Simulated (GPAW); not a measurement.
# C: what the settings do to the optical spectrum

How far do the settings move the optical read-outs of C? The cell comes from an older database entry, whose edges can differ from later determinations, mostly by under a per cent.

Program: GPAW 26.7.0. Level of theory: DFT, PBE, plane-wave PAW (GPAW data sets), scalar-relativistic, RPA, optical limit. Results are calculated unless marked as measured.

Report form: the programs' logs are mostly left out.

The database entry behind the starting cell differs from later determinations by our own check (an axis about 1.2 % long against later determinations), so it need not match the best structure at ambient conditions.

## Step 1: Starting point

It takes space group P6_3mc (No. 186, hexagonal). Conventional cell: a = 2.470 Å, b = 2.470 Å, c = 6.790 Å, α = 90.00°, β = 90.00°, γ = 120.00°. Nearest to C lie 3 C at 1.43 Å. Nearest to C lie 3 C at 1.43 Å.

Structure file:

```xyz
4
Lattice="2.4700 0.0000 0.0000 -1.2350 2.1391 0.0000 0.0000 0.0000 6.7900" Properties=species:S:1:pos:R:3 pbc="T T T"
C     1.2350    0.7130    3.4289
C     0.0000    1.4261    0.0340
C     0.0000    0.0000    3.3950
C     0.0000    0.0000    0.0000
```

## Step 2: Dielectric function, RPA

Transitions between filled and empty bands, summed over the zone, give the optical response, so mesh, band count and broadening shape it.

The induced potential is part of this response.

Input file df.py:

```python
from gpaw.response.df import DielectricFunction

df = DielectricFunction('full.gpw', frequencies={'type': 'nonlinear', 'domega0': 0.03, 'omega2': 8},
                        ecut=70,
                        eta=0.12,
                        nbands=30,
                        rate=0.1,
                        txt='df.txt')
for direction in ['x', 'z']:
    df.get_dielectric_function(xc='RPA', direction=direction, filename=f'df_{direction}.csv')
```

Command:

```console
$ OMP_NUM_THREADS=1 python df.py
```

Wall time 9.6 s (1 thread of Arm Neoverse V2, shared host); peak memory 0.22 GiB.

Numbers from this step:

```
centre of weight of the strongest loss peak in the window : 6.920 eV
```

The Im ε has structure finer than the step of the table below, so its rows give means over 0.5 eV, whole bins alone (the curve runs from 0.305 to 14.0 eV). Peaks (eV: height): E ∥ x 1.59: 17.8, 2.74: 13.3, 3.89: 17.0, 13.69: 8.98; E ∥ z 3.68: 0.985, 10.88: 2.77, 11.87: 5.83, 13.25: 3.98.

Sum at mesh points, not converged in k. Table of Im ε by photon energy; means over each step:

```
photon energy (eV)  E ∥ x   E ∥ z
               1.0   8.18  0.0578
               1.5   11.9   0.197
               2.0   8.20   0.580
               2.5   8.36   0.509
               3.0   8.90   0.369
               3.5   8.73   0.720
               4.0   14.0   0.722
               4.5   7.49   0.420
               5.0   3.83   0.241
               5.5   2.56   0.167
               6.0   1.44   0.119
               6.5   1.12  0.0940
               7.0  0.817  0.0791
               7.5  0.553  0.0720
               8.0  0.430  0.0647
               8.5  0.328  0.0890
               9.0  0.285  0.0972
               9.5  0.245   0.126
              10.0  0.284   0.253
              10.5  0.377   0.927
              11.0  0.697    2.43
              11.5   2.30    4.75
              12.0   3.78    5.00
              12.5   3.94    2.47
              13.0   6.23    2.94
              13.5   7.65    3.49
```

## Step 3: Scissors of 2 eV

The gap is opened by hand; the transitions move up and the static response falls.

Changes to df.py since step 2:

```diff
@@ -7,2 +7,3 @@
                         rate=0.1,
+                        eshift=2,
                         txt='df.txt')
```

Command:

```console
$ OMP_NUM_THREADS=1 python df.py
```

Run time: 0.78 s. Hardware: 1 thread; peak memory 0.12 GiB.

The run ended with an error.

The program's message: “AssertionError: A rigid energy shift cannot be applied to the conduction bands if there is no band gap”

## Step 4: Scissors of 3 eV

Changes to df.py since step 3:

```diff
@@ -7,3 +7,3 @@
                         rate=0.1,
-                        eshift=2,
+                        eshift=3,
                         txt='df.txt')
```

Command:

```console
$ OMP_NUM_THREADS=1 python df.py
```

The job ended after 0.77 s (1 thread; peak memory 0.12 GiB).

The run ended with an error.

The program's message: “AssertionError: A rigid energy shift cannot be applied to the conduction bands if there is no band gap”

## Step 5: ALDA kernel

ALDA on top of RPA lets exchange and correlation respond too.

This step: DFT, PBE, plane-wave PAW (GPAW data sets), scalar-relativistic, linear-response TDDFT with the ALDA kernel, optical limit (GPAW 26.7.0).

Changes to df.py since step 4:

```diff
@@ -7,5 +7,4 @@
                         rate=0.1,
-                        eshift=3,
                         txt='df.txt')
 for direction in ['x', 'z']:
-    df.get_dielectric_function(xc='RPA', direction=direction, filename=f'df_{direction}.csv')
+    df.get_dielectric_function(xc='ALDA', direction=direction, filename=f'df_{direction}.csv')
```

Command:

```console
$ OMP_NUM_THREADS=1 python df.py
```

It took 12 s on 1 thread; peak memory 0.34 GiB.

Read-outs, printed or worked out from the files:

* centre of weight of the strongest loss peak in the window: 6.913 eV

The Im ε, E ∥ x has structure finer than the step of the table below, so its rows give means over 0.5 eV, whole bins alone (the curve runs from 0.305 to 14.0 eV). Peaks (eV: height): base run 1.59: 17.8, 2.74: 13.3, 3.89: 17.0, 13.69: 8.98; ALDA kernel 1.59: 17.8, 2.74: 13.4, 3.89: 17.3, 12.18: 5.56, 13.69: 9.03.

The runs together, line E ∥ x. Table of Im ε, E ∥ x by photon energy; means over each step:

```
photon energy (eV)  base run  ALDA kernel
               1.0      8.18         8.19
               1.5      11.9         11.9
               2.0      8.20         8.24
               2.5      8.36         8.43
               3.0      8.90         8.99
               3.5      8.73         8.85
               4.0      14.0         14.1
               4.5      7.49         7.48
               5.0      3.83         3.83
               5.5      2.56         2.56
               6.0      1.44         1.44
               6.5      1.12         1.12
               7.0     0.817        0.819
               7.5     0.553        0.557
               8.0     0.430        0.434
               8.5     0.328        0.332
               9.0     0.285        0.290
               9.5     0.245        0.252
              10.0     0.284        0.295
              10.5     0.377        0.395
              11.0     0.697        0.757
              11.5      2.30         2.52
              12.0      3.78         4.05
              12.5      3.94         4.03
              13.0      6.23         6.34
              13.5      7.65         7.70
```

The centre of weight of the strongest loss peak hardly moves (6.920 to 6.913 eV), at about the same cost.

## Step 6: ALDA kernel with scissors of 0.5 eV

The adiabatic LDA kernel adds short-range exchange and correlation to the response; in crystals it binds no excitons.

Changes to df.py since step 5:

```diff
@@ -7,2 +7,3 @@
                         rate=0.1,
+                        eshift=0.5,
                         txt='df.txt')
```

Command:

```console
$ OMP_NUM_THREADS=1 python df.py
```

Elapsed: 0.79 s, on 1 thread; peak memory 0.12 GiB.

The run ended with an error.

The program's message: “AssertionError: A rigid energy shift cannot be applied to the conduction bands if there is no band gap”

## Step 7: ALDA kernel with scissors of 1 eV

Changes to df.py since step 6:

```diff
@@ -7,3 +7,3 @@
                         rate=0.1,
-                        eshift=0.5,
+                        eshift=1,
                         txt='df.txt')
```

Command:

```console
$ OMP_NUM_THREADS=1 python df.py
```

Wall time 0.78 s (1 thread); peak memory 0.12 GiB.

The run ended with an error.

The program's message: “AssertionError: A rigid energy shift cannot be applied to the conduction bands if there is no band gap”

## Step 8: Results

| Quantity | Value |
| --- | --- |
| centre of weight of the strongest loss peak in the window, first axis | 6.92 eV |

What this shows: The centre of weight of the loss peak changes by under 1 % in “ALDA kernel”. The carriers' damping of 0.1 eV is typed, not computed; it shapes the response at the lowest energies. GPAW's carrier term has the form −ωp²/(ω + i·rate)², which damps like twice the rate and fails at low energy, so the curves leave the lowest energies out. In the base run the sum runs over mesh points 0.20 Å⁻¹ apart with no interpolation, so peaks are partly noise of the mesh, and the Drude plasma energy, a sum over the Fermi surface, isn't converged. Besides steps told in other documents, this task had 10 steps that the program refused or didn't finish; those not told in a step above aren't shown.

[Machine, clock and banner lines and Python warnings are left out of the logs.]

[Logs are printed without paths, hosts, clocks, repeated set-up lines and the standing remarks that a program may print on its own settings, such as how far it seeks lower states.]

[Hosts, paths, dates, database ids (printed as entryN), source tags and the programs' standing remarks are cut or masked in the printed files.]
